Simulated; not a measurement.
## SiC (P6_3mc): Li_i (void), q = 0

Aim: the structure, spin and electronic states of Li_i (void) in SiC (P6_3mc) with charge 0. The model is a cell of 108 host atoms with 1 Li put in.

Method: plane-wave PAW DFT, r2SCAN; relaxation and single points of a defect supercell.

## 1. Set-up

The cell holds 109 atoms: 54 Si, 54 C and 1 Li. Its edges and angles: a = 9.236 Å, b = 9.236 Å, c = 15.108 Å, α = 90.0°, β = 90.0°, γ = 120.0°. It derives from SiC (space group P6_3mc). Nearest the centre at fractional (0.111, 0.222, 0.437): Li109 at 0.00 Å, Si5 at 2.01 Å, Si53 at 2.01 Å, Si17 at 2.01 Å, C8 at 2.01 Å, C56 at 2.01 Å, C20 at 2.01 Å, Si74 at 2.37 Å.

Known beforehand: the electronic dielectric constant, (7.09, 7.09, 7.35), and the static one, (10.43, 10.43, 10.95), computed on the host (DFPT, PBEsol, on the r2SCAN cell), and a cell off the functional's own equilibrium shifts the ionic part.

The cell's shortest repeat is 9.2 Å.

The total moment is held at 1 μB.

## 2. Geometry, r2SCAN

Each atom starts 0.05 Å or so off its site in a random direction: a symmetric start keeps its symmetry, and would miss off-centre moves and Jahn–Teller distortions. Forces are taken at one point at (¼, ¼, ¼). The electron count is odd, so at least one spin is unpaired; this run locks the moment at 1 μB.

q0_M1.relax/input.yaml reads:

```yaml
crystal:
  lattice:
    - [9.23599493, 0.0, 0.0]
    - [-4.61799746, 7.99860624, 0.0]
    - [0.0, 0.0, 15.1078644]
  atoms:
    - { symbol: Si, position: [0.11111111, 0.22222222, 0.8329854] }
    - { symbol: Si, position: [0.22222222, 0.11111111, 0.3329854] }
    - { symbol: Si, position: [0.22222222, 0.11111111, 0.66650102] }
    - { symbol: Si, position: [0.11111111, 0.22222222, 0.16650102] }
    - { symbol: Si, position: [0.0, 0.0, 0.49972248] }
[... 2 atom lines left out ...]
    - { symbol: C, position: [0.0, 0.0, 0.37436694] }
    - { symbol: C, position: [0.11111111, 0.22222222, 0.70799668] }
    - { symbol: C, position: [0.22222222, 0.11111111, 0.20799668] }
    - { symbol: C, position: [0.22222222, 0.11111111, 0.54152848] }
[... 2 atom lines left out ...]
    - { symbol: Si, position: [0.22222222, 0.44444444, 0.3329854] }
    - { symbol: Si, position: [0.22222222, 0.44444444, 0.66650102] }
[... 1 atom line left out ...]
    - { symbol: Si, position: [0.0, 0.33333333, 0.49972248] }
[... 2 atom lines left out ...]
    - { symbol: C, position: [0.0, 0.33333333, 0.37436694] }
[... 1 atom line left out ...]
    - { symbol: C, position: [0.22222222, 0.44444444, 0.20799668] }
    - { symbol: C, position: [0.22222222, 0.44444444, 0.54152848] }
[... 2 atom lines left out ...]
    - { symbol: Si, position: [0.22222222, 0.77777778, 0.3329854] }
[... 2 atom lines left out ...]
    - { symbol: Si, position: [0.0, 0.66666667, 0.49972248] }
[... 2 atom lines left out ...]
    - { symbol: C, position: [0.0, 0.66666667, 0.37436694] }
[... 2 atom lines left out ...]
    - { symbol: C, position: [0.22222222, 0.77777778, 0.54152848] }
[... 2 atom lines left out ...]
    - { symbol: Si, position: [0.55555556, 0.11111111, 0.3329854] }
[... 2 atom lines left out ...]
    - { symbol: Si, position: [0.33333333, 0.0, 0.49972248] }
[... 2 atom lines left out ...]
    - { symbol: C, position: [0.33333333, 0.0, 0.37436694] }
[... 2 atom lines left out ...]
    - { symbol: C, position: [0.55555556, 0.11111111, 0.54152848] }
[... 2 atom lines left out ...]
    - { symbol: Si, position: [0.55555556, 0.44444444, 0.3329854] }
[... 2 atom lines left out ...]
    - { symbol: Si, position: [0.33333333, 0.33333333, 0.49972248] }
[... 2 atom lines left out ...]
    - { symbol: C, position: [0.33333333, 0.33333333, 0.37436694] }
[... 2 atom lines left out ...]
    - { symbol: C, position: [0.55555556, 0.44444444, 0.54152848] }
[... 2 atom lines left out ...]
    - { symbol: Si, position: [0.55555556, 0.77777778, 0.3329854] }
[... 2 atom lines left out ...]
    - { symbol: Si, position: [0.33333333, 0.66666667, 0.49972248] }
[... 2 atom lines left out ...]
    - { symbol: C, position: [0.33333333, 0.66666667, 0.37436694] }
[... 2 atom lines left out ...]
    - { symbol: C, position: [0.55555556, 0.77777778, 0.54152848] }
[... 2 atom lines left out ...]
    - { symbol: Si, position: [0.88888889, 0.11111111, 0.3329854] }
    - { symbol: Si, position: [0.88888889, 0.11111111, 0.66650102] }
[... 1 atom line left out ...]
    - { symbol: Si, position: [0.66666667, 0.0, 0.49972248] }
[... 2 atom lines left out ...]
    - { symbol: C, position: [0.66666667, 0.0, 0.37436694] }
[... 1 atom line left out ...]
    - { symbol: C, position: [0.88888889, 0.11111111, 0.20799668] }
    - { symbol: C, position: [0.88888889, 0.11111111, 0.54152848] }
[... 2 atom lines left out ...]
    - { symbol: Si, position: [0.88888889, 0.44444444, 0.3329854] }
[... 2 atom lines left out ...]
    - { symbol: Si, position: [0.66666667, 0.33333333, 0.49972248] }
[... 2 atom lines left out ...]
    - { symbol: C, position: [0.66666667, 0.33333333, 0.37436694] }
[... 2 atom lines left out ...]
    - { symbol: C, position: [0.88888889, 0.44444444, 0.54152848] }
[... 2 atom lines left out ...]
    - { symbol: Si, position: [0.88888889, 0.77777778, 0.3329854] }
[... 2 atom lines left out ...]
    - { symbol: Si, position: [0.66666667, 0.66666667, 0.49972248] }
[... 2 atom lines left out ...]
    - { symbol: C, position: [0.66666667, 0.66666667, 0.37436694] }
[... 2 atom lines left out ...]
    - { symbol: C, position: [0.88888889, 0.77777778, 0.54152848] }
[... 1 atom line left out ...]
    - { symbol: Li, position: [0.111111, 0.222222, 0.437048] }
  host:
    repeats: [3, 3, 1]
    atoms:
      - { symbol: Si, position: [0.33333333, 0.66666667, 0.8329854] }
      - { symbol: Si, position: [0.66666667, 0.33333333, 0.3329854] }
      # ... 10 more atoms of the perfect host
basis:
  ecutwfc: 500
  xc_grid: 2
hamiltonian:
  xc: r2scan
  pseudopotentials: { kind: paw, paw: { folder: soft_1 } }
kpoints:
  mp_grid: { grid: [1, 1, 1], shift: [0.25, 0.25, 0.25] }
magnetization:
  spin_polarized: true
  initial_magnetization: 1
  spin_locking: { lock_magnetization: hard }
scf:
  occupations: { method: fixed }
  max_iter: 60
output:
  forces: true
  charged_corrections:
    epsilon: [7.09, 7.09, 7.35]
    static_epsilon: [10.43, 10.43, 10.95]
    defect_position: [0.111111, 0.222222, 0.437048]
relax:
  f_tol: 0.02
  max_steps: 80
  random_displacement: { amplitude: 0.05, seed: 501 }
checkpoint:
  write: "../q0_M1.relax.run"
  compress: false
  write_wavefunctions: true
  write_every: 100000
```

Started as:

```bash
$ dft run input.yaml --threads 4 --pin off --max-ram 15073MiB --backend cpu --events-out ev --progress --plain --runs-dir out
```

Numbers of over 12 decimals in the logs are rounded to 6 here.

What it wrote:

```text
[... repeated set-up lines and file paths are left out, and long positions are rounded to six places ...]
Warning: This run holds its total moment fixed (magnetization.spin_locking.lock_magnetization: hard) and mixes its density by anderson or broyden (scf.mixing.algorithm, typed or taken by auto). [...]
Engine: dft, aarch64-unknown-linux-gnu
Pseudopotentials: kind: paw
Pseudopotential: Si, paw, valence charge 4, recommended cutoff 500 eV (meta_gga), soft_1/Si.paw
Pseudopotential: C, paw, valence charge 4, recommended cutoff 500 eV (meta_gga), soft_1/C.paw
Pseudopotential: Li, paw, valence charge 3, recommended cutoff 500 eV (meta_gga), soft_1/Li.paw
Functional definition: r2SCAN
  parameter k0 = 0.174
  parameter k1 = 0.065
  parameter a1 = 4.9479
  exchange = r2scan_x(k0 = k0, k1 = k1, a1 = a1)
  correlation = r2scan_c
Crystal: 109 atoms, lattice volume = 1116.095 Å³
Basis set: ecut = 500 eV, 28399 PW (Γ), exchange–correlation on 144×144×240 points (8 copies of the dense FFT grid, shifted against one another)
Bands: 327, of which v1, the nominal top of the filled ones, is band 218 counted from 1 (217 counted from 0)
Symmetry: 1 space group operations
k-points: 1
Non-local potential: Si, projectors of the file, l = 0: 2, l = 1: 2, l = 2: 1
Non-local potential: C, projectors of the file, l = 0: 2, l = 1: 2, l = 2: 1
Non-local potential: Li, projectors of the file, l = 0: 3, l = 1: 2, l = 2: 1
PAW form: soft (Blöchl's): semilocal exchange-correlation on the pseudo side does not see the compensation charge
PAW frozen core: Si, regenerated for the run's functional (the file was generated under x = pbe(κ = 0.804, μ = 0.219515), c = pbe(β = 0.066725))
PAW frozen core: C, regenerated for the run's functional (the file was generated under x = pbe(κ = 0.804, μ = 0.219515), c = pbe(β = 0.066725))
PAW one-centre angular grid: Si, 302 points (default); XC on 160 Gauss nodes
PAW one-centre angular grid: C, 302 points (default); XC on 219 of its mesh's 2255 points in the sphere
PAW one-centre angular grid: Li, 302 points (default); XC on 295 of its mesh's 2161 points in the sphere
Initial density: superposition of atomic densities (chi_scale 0.1, normalization cell, long waves kept (reshape's long-wave potential 0.22 eV rms))
Starting moments: Σ|m| = 1 μB on 109 of 109 sites
Initial wavefunctions: pseudopotential atomic-orbital guess
Functional: x = r2scan, c = r2scan; τ floored in thin density (d = 2e-4 eV/Å³)
SCF iter   1: F=—  HF=-48406.704617 eV  |F-HF|=—  |Δ(HF+E_count)|=         —  Δρ=7.19e-2 (↑7.14e-2 ↓7.19e-2)  dr2=2.86e2  dr2_τ=7.45e0  dr2_m=7.88e-3  M=1.000 μB ∫|m|=1.002 μB  β_m=1.20  ethr=3.10e-3  ⟨swp⟩=5.0  Hψ=2228  notcnv=0  defer=210
preconditioner: auto → Resta (q_TF=auto, 2.332 Å⁻¹)  ε∞=3.8  [insulator: Δε(μ)=0.161 eV  Ē_g=13.739 eV  n_scr=244 (ndim 8)  ℏωp=23.1 eV  f_vac=0.000  ε∞_Penn≈3.8]
spin=Collinear: Resta preconditioning applied to the charge; magnetization (m = ρ↑ − ρ↓) channel mixes plain (no charge-response kernel on spin).
SCF iter   2: F=—  HF=-48350.518046 eV  |F-HF|=—  |Δ(HF+E_count)|=    5.62e1  Δρ=4.17e-2 (↑4.17e-2 ↓4.17e-2)  dr2=9.41e1  dr2_τ=3.84e-1  dr2_m=8.92e-4  M=1.000 μB ∫|m|=1.104 μB  β_m=1.20  ethr=3.10e-3  ⟨swp⟩=3.0  Hψ=1117  notcnv=0  defer=214  κ⁻¹=1.0e0(r=1)
SCF iter   3: F=—  HF=-48332.788873 eV  |F-HF|=—  |Δ(HF+E_count)|=    1.77e1  Δρ=1.57e-2 (↑1.57e-2 ↓1.57e-2)  dr2=7.70e0  dr2_τ=3.49e-2  dr2_m=1.11e-3  M=1.000 μB ∫|m|=1.182 μB  β_m=1.20  ethr=3.10e-3  ⟨swp⟩=3.0  Hψ=1003  notcnv=0  defer=212  κ⁻¹=6.2e-2(r=2)
SCF iter   4: F=—  HF=-48333.529714 eV  |F-HF|=—  |Δ(HF+E_count)|=   7.41e-1  Δρ=1.04e-2 (↑1.04e-2 ↓1.04e-2)  dr2=2.72e0  dr2_τ=1.47e-2  dr2_m=1.46e-4  M=1.000 μB ∫|m|=1.160 μB  β_m=1.20  ethr=1.77e-3  ⟨swp⟩=3.0  Hψ=927  notcnv=0  defer=215  κ⁻¹=3.4e-3(r=3)
SCF iter   5: F=—  HF=-48333.984933 eV  |F-HF|=—  |Δ(HF+E_count)|=   4.55e-1  Δρ=1.17e-3 (↑1.17e-3 ↓1.14e-3)  dr2=5.84e-2  dr2_τ=8.16e-4  dr2_m=4.04e-4  M=1.000 μB ∫|m|=1.161 μB  β_m=1.20  ethr=6.25e-4  ⟨swp⟩=3.0  Hψ=882  notcnv=0  defer=214  κ⁻¹=7.7e-5(r=4)
SCF iter   6: F=—  HF=-48333.989399 eV  |F-HF|=—  |Δ(HF+E_count)|=   4.47e-3  Δρ=6.79e-4 (↑6.44e-4 ↓6.79e-4)  dr2=1.53e-2  dr2_τ=9.77e-5  dr2_m=8.13e-5  M=1.000 μB ∫|m|=1.141 μB  β_m=1.20  ethr=1.34e-5  ⟨swp⟩=3.0  Hψ=831  notcnv=0  defer=215  κ⁻¹=6.2e-5(r=5)
SCF iter   7: F=—  HF=-48333.992051 eV  |F-HF|=—  |Δ(HF+E_count)|=   2.65e-3  Δρ=3.99e-4 (↑3.97e-4 ↓3.99e-4)  dr2=6.51e-3  dr2_τ=2.83e-5  dr2_m=3.17e-5  M=1.000 μB ∫|m|=1.142 μB  β_m=1.20  ethr=3.52e-6  ⟨swp⟩=3.0  Hψ=882  notcnv=0  defer=215  κ⁻¹=4.7e-6(r=6)
SCF iter   8: F=—  HF=-48333.992559 eV  |F-HF|=—  |Δ(HF+E_count)|=   5.08e-4  Δρ=2.14e-4 (↑2.04e-4 ↓2.14e-4)  dr2=1.94e-3  dr2_τ=7.49e-6  dr2_m=2.94e-5  M=1.000 μB ∫|m|=1.143 μB  β_m=1.20  ethr=1.50e-6  ⟨swp⟩=3.0  Hψ=1092  notcnv=0  defer=215  κ⁻¹=3.3e-6(r=7)
SCF iter   9: F=—  HF=-48333.993059 eV  |F-HF|=—  |Δ(HF+E_count)|=   5.00e-4  Δρ=7.21e-5 (↑7.21e-5 ↓6.80e-5)  dr2=4.87e-4  dr2_τ=1.18e-6  dr2_m=5.81e-6  M=1.000 μB ∫|m|=1.144 μB  β_m=1.20  ethr=4.45e-7  ⟨swp⟩=3.0  Hψ=878  notcnv=0  defer=215  κ⁻¹=5.0e-7(r=8)
SCF iter  10: F=—  HF=-48333.993096 eV  |F-HF|=—  |Δ(HF+E_count)|=   3.70e-5  Δρ=3.17e-5 (↑3.17e-5 ↓2.87e-5)  dr2=1.00e-4  dr2_τ=3.35e-7  dr2_m=1.96e-6  M=1.000 μB ∫|m|=1.143 μB  β_m=1.20  ethr=1.12e-7  ⟨swp⟩=2.0  Hψ=769  notcnv=0  defer=215  κ⁻¹=3.9e-7(r=8)
SCF iter  11: F=—  HF=-48333.993093 eV  |F-HF|=—  |Δ(HF+E_count)|=   2.94e-6  Δρ=1.40e-5 (↑1.34e-5 ↓1.40e-5)  dr2=1.14e-5  dr2_τ=3.31e-8  dr2_m=1.48e-7  M=1.000 μB ∫|m|=1.143 μB  β_m=1.20  ethr=2.31e-8  ⟨swp⟩=2.5  Hψ=820  notcnv=0  defer=215  κ⁻¹=1.1e-6(r=8)
SCF iter  12: F=-48333.993091 eV  HF=-48333.993092 eV  |F-HF|=7.19e-7  |Δ(HF+E_count)|=   9.08e-7  Δρ=7.85e-6 (↑7.85e-6 ↓7.62e-6)  dr2=2.46e-6  dr2_τ=1.19e-8  dr2_m=4.19e-8  M=1.000 μB ∫|m|=1.143 μB  ethr=2.30e-9  ⟨swp⟩=3.5  Hψ=1507  notcnv=0
SCF 1 converged in 12 iterations: F = -48333.993091 eV  dr2 = 2.46e-6
  greatest PAW one-centre occupation: 0.999 electrons in one spin orbital (limit 2), on the Li atom at site 108 (counted from 0), in its partial waves of l = 0
relax step   1: F+E_penalty+E_count = -48333.99309117 eV  Δ(F+E_penalty+E_count) = +0.000e0 eV  max|allowed force component| = 4.150e0 eV/Å  Δτ_max = 0.0000 Å  (12 SCF iters, dr2 threshold 1.00e-5 eV, accepted)
[... the SCF cycles and remarks between the steps are left out from here to the last step ...]
[...]
SCF iter   1: F=—  HF=-48338.472374 eV  |F-HF|=—  |Δ(HF+E_count)|=         —  Δρ=2.85e-4 (↑2.79e-4 ↓2.85e-4)  dr2=9.62e-3  dr2_τ=6.73e-4  dr2_m=2.49e-6  M=1.000 μB ∫|m|=1.145 μB  β_m=1.20  ethr=1.91e-5  ⟨swp⟩=5.0  Hψ=1245  notcnv=0  defer=215
SCF iter   2: F=—  HF=-48338.471612 eV  |F-HF|=—  |Δ(HF+E_count)|=   7.62e-4  Δρ=2.05e-4 (↑2.04e-4 ↓2.05e-4)  dr2=3.56e-3  dr2_τ=3.10e-6  dr2_m=2.78e-7  M=1.000 μB ∫|m|=1.145 μB  β_m=1.20  ethr=2.21e-6  ⟨swp⟩=1.5  Hψ=671  notcnv=0  defer=215  κ⁻¹=1.0e0(r=1)
SCF iter   3: F=—  HF=-48338.471083 eV  |F-HF|=—  |Δ(HF+E_count)|=   5.29e-4  Δρ=9.89e-5 (↑9.87e-5 ↓9.89e-5)  dr2=4.46e-4  dr2_τ=1.07e-6  dr2_m=1.67e-7  M=1.000 μB ∫|m|=1.145 μB  β_m=1.20  ethr=8.19e-7  ⟨swp⟩=2.0  Hψ=689  notcnv=0  defer=215  κ⁻¹=9.0e-2(r=2)
SCF iter   4: F=—  HF=-48338.471058 eV  |F-HF|=—  |Δ(HF+E_count)|=   2.49e-5  Δρ=5.50e-5 (↑5.50e-5 ↓5.48e-5)  dr2=1.29e-4  dr2_τ=3.27e-7  dr2_m=1.72e-8  M=1.000 μB ∫|m|=1.145 μB  β_m=1.20  ethr=1.03e-7  ⟨swp⟩=2.5  Hψ=788  notcnv=0  defer=215  κ⁻¹=1.1e-2(r=3)
SCF iter   5: F=—  HF=-48338.471008 eV  |F-HF|=—  |Δ(HF+E_count)|=   4.96e-5  Δρ=1.69e-5 (↑1.69e-5 ↓1.58e-5)  dr2=1.36e-5  dr2_τ=3.46e-8  dr2_m=5.16e-8  M=1.000 μB ∫|m|=1.145 μB  β_m=1.20  ethr=2.97e-8  ⟨swp⟩=2.0  Hψ=879  notcnv=0  defer=211  κ⁻¹=2.7e-4(r=4)
SCF iter   6: F=—  HF=-48338.470559 eV  |F-HF|=—  |Δ(HF+E_count)|=   4.49e-4  Δρ=7.99e-6 (↑7.21e-6 ↓7.99e-6)  dr2=2.22e-6  dr2_τ=1.09e-8  dr2_m=3.98e-8  M=1.000 μB ∫|m|=1.145 μB  β_m=1.20  ethr=3.13e-9  ⟨swp⟩=2.0  Hψ=689  notcnv=0  defer=210  κ⁻¹=2.4e-4(r=5)
SCF iter   7: F=—  HF=-48338.470560 eV  |F-HF|=—  |Δ(HF+E_count)|=   8.43e-7  Δρ=3.77e-6 (↑3.55e-6 ↓3.77e-6)  dr2=1.37e-6  dr2_τ=2.58e-9  dr2_m=1.80e-8  M=1.000 μB ∫|m|=1.145 μB  β_m=1.20  ethr=5.09e-10  ⟨swp⟩=2.0  Hψ=879  notcnv=0  defer=210  κ⁻¹=2.8e-5(r=6)
SCF iter   8: F=—  HF=-48338.470560 eV  |F-HF|=—  |Δ(HF+E_count)|=   3.54e-8  Δρ=2.19e-6 (↑1.98e-6 ↓2.19e-6)  dr2=2.19e-7  dr2_τ=8.15e-10  dr2_m=2.65e-9  M=1.000 μB ∫|m|=1.145 μB  β_m=1.20  ethr=3.16e-10  ⟨swp⟩=2.0  Hψ=615  notcnv=0  defer=210  κ⁻¹=2.1e-5(r=7)
SCF iter   9: F=—  HF=-48338.470560 eV  |F-HF|=—  |Δ(HF+E_count)|=   6.13e-8  Δρ=9.95e-7 (↑9.95e-7 ↓9.28e-7)  dr2=6.71e-8  dr2_τ=1.63e-10  dr2_m=8.24e-10  M=1.000 μB ∫|m|=1.145 μB  β_m=1.20  ethr=2.30e-11  ⟨swp⟩=4.0  Hψ=1764  notcnv=0  κ⁻¹=1.8e-6(r=8)
SCF iter  10: F=-48338.470560 eV  HF=-48338.470560 eV  |F-HF|=1.09e-9  |Δ(HF+E_count)|=   1.11e-8  Δρ=4.18e-7 (↑4.18e-7 ↓3.93e-7)  dr2=8.22e-9  dr2_τ=3.36e-11  dr2_m=2.09e-10  M=1.000 μB ∫|m|=1.145 μB  ethr=1.54e-11  ⟨swp⟩=3.0  Hψ=1466  notcnv=0
SCF 7 converged in 10 iterations: F = -48338.470560 eV  dr2 = 8.22e-9
relax step   7: F+E_penalty+E_count = -48338.47056009 eV  Δ(F+E_penalty+E_count) = -1.053e-2 eV  max|allowed force component| = 1.653e-2 eV/Å  Δτ_max = 0.0165 Å  (10 SCF iters, accepted)
NSCF: frozen V_eff on 1 k-points
the band table was solved once a step of the walk had ended and its energy, with any forces and stress, was formed, with the checks that follow a solve (3471 applications of the Hamiltonian). They found nothing against the state; [...]
iter 1 solved again at ethr=1.92e-12 eV; its pass at ethr=3.10e-3 eV (dr2=8.36e-9 eV) is discarded
SCF iter   1: F=—  HF=-48338.470560 eV  |F-HF|=—  |Δ(HF+E_count)|=         —  Δρ=4.17e-7 (↑4.17e-7 ↓3.94e-7)  dr2=8.26e-9  dr2_τ=3.36e-11  dr2_m=2.08e-10  M=1.000 μB ∫|m|=1.145 μB  β_m=1.20  ethr=1.92e-12  ⟨swp⟩=2.0  Hψ=2245  notcnv=0
SCF iter   2: F=-48338.470560 eV  HF=-48338.470560 eV  |F-HF|=5.53e-10  |Δ(HF+E_count)|=   1.12e-9  Δρ=2.87e-7 (↑2.87e-7 ↓2.86e-7)  dr2=3.48e-9  dr2_τ=1.36e-11  dr2_m=9.76e-12  M=1.000 μB ∫|m|=1.145 μB  ethr=1.90e-12  ⟨swp⟩=2.0  Hψ=1097  notcnv=0
SCF 8 converged in 2 iterations: F = -48338.470560 eV  dr2 = 3.48e-9
NSCF: frozen V_eff on 1 k-points
the band table was solved once a step of the walk had ended and its energy, with any forces and stress, was formed, with the checks that follow a solve (2107 applications of the Hamiltonian). They found nothing against the state; [...]
SCF converged after 2 iterations
Stability not checked: this state was not tested for a lower state beside it, because the mixer in use, unlike msr1, does not test its closes by its own steps (another_mixer; see scf.mixing.algorithm and scf.lower_state_search)
Magnetization: 1.0000 μB (218.0000 up, 217.0000 down)
Absolute magnetization: 1.1481 μB (∫|ρ↑−ρ↓|, with the PAW one-centre terms)
Spin contamination: 0.0007 ħ² per cell (⟨S²⟩ above its minimum at these occupations)
Per-site moments (μB) at R_I (Å): [(0.00126984, 0.775048), (0.00147795, 0.766013), (0.00326218, 0.774048), [... 106 left out ...]
Free energy (F): -48338.470560 eV
Harris-Foulkes:  -48338.470560 eV  (|F-HF|=5.53e-10)
Internal energy: -48338.470560 eV  (E = F + TS)
E sigma→0 (E₀):  -48338.470560 eV
Fermi energy:    12.170494 (↑ 12.170494, ↓ 9.176354) eV
--- Per-component energies (eV) ---
  E_band       = 1317.224115
  E_kinetic    = 7238.047142
  E_local      = -5223.367144  (includes V_loc(G=0)·N_el)
  E_nonlocal   = 2361.299676
  E_hartree    = 1776.030742
  E_xc         = -5491.290761
  E_vxc        = -6381.468838  (∫ρ·V_xc dr)
  E_paw        = -33499.879252  (= ΣΔE_a)
  E_vpaw       = -526.462486  (= ΣTr[D̂ρ^β])
  E_aug_tail   = 0.000939  (compensation charges beyond the density's cutoff)
  E_vtau       = 297.113248  (kinetic-family band-sum trace: ∫τ·v_τ [+ j·A + Jᵃ·Aᵃ] dr)
  E_ewald      = -15493.846726
  E_core_change = -5.465177  (= ΣΔE_core)
  E_smearing   = -0.000000  (= −TS)
  E_closure    = 0.000000  (closes the sum)
  Σ components = -48338.470560   (vs F -48338.470560, Δ=0.00e0)
--- Forces (eV/Å), atoms counted from 1 ---
  atom   1  Si    -0.00141645    -0.00082576    -0.00623916
  atom   2  Si     0.00448723    -0.00031386    -0.00678135
  [... 2 atoms left out ...]
  atom   5  Si     0.00353629    -0.00686399     0.01042271
  [... 2 atoms left out ...]
  atom   8  C     -0.00341151    -0.00118969    -0.00584194
  [... 5 atoms left out ...]
  atom  14  Si     0.00025000     0.00616383    -0.00309892
  [... 2 atoms left out ...]
  atom  17  Si    -0.00529274     0.00515802    -0.00223761
  [... 2 atoms left out ...]
  atom  20  C     -0.00186397    -0.00009114    -0.00204468
  [... 32 atoms left out ...]
  atom  53  Si    -0.00021105     0.00067524     0.00817477
  [... 2 atoms left out ...]
  atom  56  C     -0.00289813    -0.00026571    -0.00609792
  [... 17 atoms left out ...]
  atom  74  Si    -0.00633137    -0.00021916    -0.00742148
  [... 34 atoms left out ...]
  atom 109  Li    -0.00106785    -0.00932687     0.01605448
  max |Σ_I F_I| component: 5.29e-2 eV/Å
--- Band table (eV) ---
  k-point 0 ↑: bands = ["-37.6601", "-6.4206", "-6.1149", "-5.9455", [... 319 left out ...] "18.1459", "18.1929", "18.2274", "18.2385"]
  k-point 0 ↓: bands = ["-37.6570", "-6.4037", "-6.0996", "-5.9281", [... 319 left out ...] "18.1648", "18.2116", "18.2467", "18.2598"]
--- Relaxed structure (7 steps of the walk, 5 accepted, 0 SCFs on fresh bases) ---
  F+E_penalty+E_count = -48338.47056009 eV   max|allowed force component| = 1.653e-2 eV/Å
  atoms:
    - { symbol: Si, position: [0.112547, 0.221636, 0.833042] }
    - { symbol: Si, position: [0.225199, 0.108974, 0.329989] }
    [... 2 atoms left out ...]
    - { symbol: Si, position: [-0.004932, -0.009387, 0.503548] }
    [... 2 atoms left out ...]
    - { symbol: C, position: [-0.001054, 0.000973, 0.374857] }
    [... 5 atoms left out ...]
    - { symbol: Si, position: [0.225410, 0.452410, 0.329996] }
    [... 2 atoms left out ...]
    - { symbol: Si, position: [-0.005360, 0.339071, 0.503822] }
    [... 2 atoms left out ...]
    - { symbol: C, position: [-0.000875, 0.335075, 0.374836] }
    [... 32 atoms left out ...]
    - { symbol: Si, position: [0.343708, 0.339011, 0.503566] }
    [... 2 atoms left out ...]
    - { symbol: C, position: [0.333240, 0.335155, 0.374815] }
    [... 17 atoms left out ...]
    - { symbol: Si, position: [0.881753, 0.108785, 0.330052] }
    [... 34 atoms left out ...]
    - { symbol: Li, position: [0.110692, 0.224108, 0.425627] }
```

Run time: 8.5 min. Hardware: 4 threads of Arm Neoverse V2, shared host; peak memory 5.3 GiB; 34 min of CPU time.

(Part 1 of 2 ends here.)

[Logs are printed without paths, hosts, clocks, repeated set-up lines and the standing remarks that a program may print on its own settings, such as how far it seeks lower states.]

[Hosts, paths, dates, database ids (printed as entryN), source tags and the programs' standing remarks are cut or masked in the printed files.]

[A defect's name tells the site on which it was built; relaxed atoms can leave that site.]

[For some hosts the program warned that the k-mesh of the response run may be too coarse for force constants and the static dielectric constant; such warnings are not shown here.]
